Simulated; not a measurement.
Rows from a G0W0 calculation on PdS2 (layers cut from the bulk crystal) (G0W0 on PBEsol, plane waves, PAW; 2×2×1 mesh, 326 empty bands, screening to 28 eV), in eV. Spin-orbit coupling is left out.

```tsv
row	k	band	start	Σx	Σc at the solution	Vxc
A	(-0.500, -0.500, 0.000)	v1	-6.122	-22.737	3.386	-19.562
B	(-0.500, -0.500, 0.000)	c1	-4.482	-19.652	-2.679	-23.407
C	Γ	v2	-6.052	-27.087	3.770	-23.601
D	Γ	c1	-3.724	-17.315	-2.698	-20.892
E	Γ	v1	-5.120	-23.366	3.142	-20.496
F	Γ	c2	-3.709	-18.948	-2.457	-22.290
```

Question: Give the quasiparticle energies and the shift of each level.

The quasiparticle equation reads E = start + Σx + Σc(E) − Vxc.

```tsv
row	E (eV)	shift (eV)
A	-5.911	+0.211
B	-3.406	+1.076
C	-5.768	+0.284
D	-2.845	+0.879
E	-4.848	+0.272
F	-2.825	+0.884
```

The gap over the computed points goes from 0.64 eV to 1.44 eV.

Limits: not at the basis limit; coarse mesh for a sheet; no spin polarisation; d states lean on the start; no spin-orbit coupling.

Measured cost: 2 min on 4 threads of Arm Neoverse V1, shared host (G0W0, PBEsol, PdS2, 12 atoms, k-mesh 2×2×1, cutoff 420 eV, 326 empty bands, screening cutoff 28 eV, contour deformation).

[Paths, hosts, dates, memory and timing lines, banners, echoed tables and standing remarks are left out of the program output.]

[Logs are printed without paths, hosts, clocks, repeated set-up lines and the standing remarks that a program may print on its own settings, such as how far it seeks lower states.]

[Runs of the session that timed out or met a known fault of the program may be left out.]

[Cells called generated may have been cut or substituted from an entry of the Crystallography Open Database or the Materials Project.]

[Hosts, paths, dates, database ids (printed as entryN), source tags and the programs' standing remarks are cut or masked in the printed files.]
